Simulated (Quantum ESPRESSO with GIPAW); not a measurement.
# From a shielding tensor to span, skew and asymmetry: 1H in HCl

A GIPAW calculation (PBEsol, plane-wave PAW, Quantum ESPRESSO with GIPAW in a patched development version; no macroscopic shape term) gives this shielding tensor, in ppm and Cartesian axes, for one H site of HCl (atom 2; bound to Cl; site symmetry mm2):

```
     18.846        0.000        0.000
      0.000       19.421        0.000
      0.000        0.000       35.937
```

The cell is the Imm2 form of a database entry, atoms relaxed, static and at 0 K.

Shifts follow from reference lines fitted to measured solids with this functional and these files. 1H: δ = (29.71 − σ) / 1.204, zero at TMS, fitted to 11 measured values, from Ca(BH4)2, Ca(OH)2, CsH2PO4, LiBH4, LiH, MgH2, NaH, NaOH and NH4H2PO4, with a scatter of 0.61 ppm r.m.s., with σ taken with the shape term of a sphere (6.5 ppm here). Kinds of site that fitted badly were split off after the misses were seen, so the scatter is that of the points kept.

**Task.** Find the isotropic shielding, the principal values, span and skew, and the reduced anisotropy and asymmetry, and turn them into shifts.

1. The isotropic value is a third of the trace: (18.846 + 19.421 + 35.937) / 3 = 24.73 ppm.

2. Line positions depend to first order on the symmetric part alone, (σ + σᵀ)/2, which here differs from the tensor by rounding at most. Less the isotropic value it is

```
     -5.889        0.000        0.000
      0.000       -5.314        0.000
      0.000        0.000       11.202
```

3. For this traceless matrix D, let p = tr(D²)/6 = 31.40 and q = det(D)/2 = 175.3. With φ = arccos(q / p^(3/2)) / 3 = 1.70°, the eigenvalues are 2√p cos(φ + 120°·m): 11.20, -5.31 and -5.89. So σ11 = 18.85, σ22 = 19.42 and σ33 = 35.94 ppm.

4. Span Ω = σ33 − σ11 = 17.09 ppm. Skew κ = 3(σ_iso − σ22)/Ω = 0.93.

5. In the Haeberlen order, zz is the value farthest from σ_iso (35.94), yy the nearest (19.42). The reduced anisotropy is σ_zz − σ_iso = 11.20 ppm and η = (σ_yy − σ_xx)/(σ_zz − σ_iso) = 0.05.

6. On the shift scale δ = (29.71 − σ − 6.48) / 1.204: δ_iso = -1.25 ppm, δ11 = 3.64, δ22 = 3.17, δ33 = -10.55 ppm. From the shielding alone, a static powder pattern of a rigid site has its edges at δ11 and δ33 and its peak at δ22; dipolar couplings among these abundant spins would blur it. The line's scatter, 0.61 ppm, is the least error to expect on δ_iso. The slope was fitted to isotropic values, so its use on principal values is an assumption. The sphere's term is a rough estimate taken as isotropic; its anisotropy can move the principal values by a few ppm, most in hexagonal and trigonal cells, where this build's susceptibility is unreliable.

Measured cost of this study's runs, whether or not they are used above (PBEsol, HCl, 2 atoms, k-mesh 5×5×5, cutoff 55 Ry), all on 4 MPI ranks of Arm Neoverse V2, shared host:

| program | run | wall time |
| --- | --- | --- |
| Quantum ESPRESSO's pw.x | SCF | 3.9 s |
| Quantum ESPRESSO's gipaw.x | NMR shieldings | 22 s |

Each time is that of one step. Some steps read the files of earlier runs, which need not all be listed here.

[Banner, clock, file and message-heading lines were taken out of the pw.x and gipaw.x logs.]

[Logs are printed without paths, hosts, clocks, repeated set-up lines and the standing remarks that a program may print on its own settings, such as how far it seeks lower states.]

[Hosts, paths, dates, database ids (printed as entryN), source tags and the programs' standing remarks are cut or masked in the printed files.]

[This study's Quantum ESPRESSO runs used a patched development version (8.0dev).]
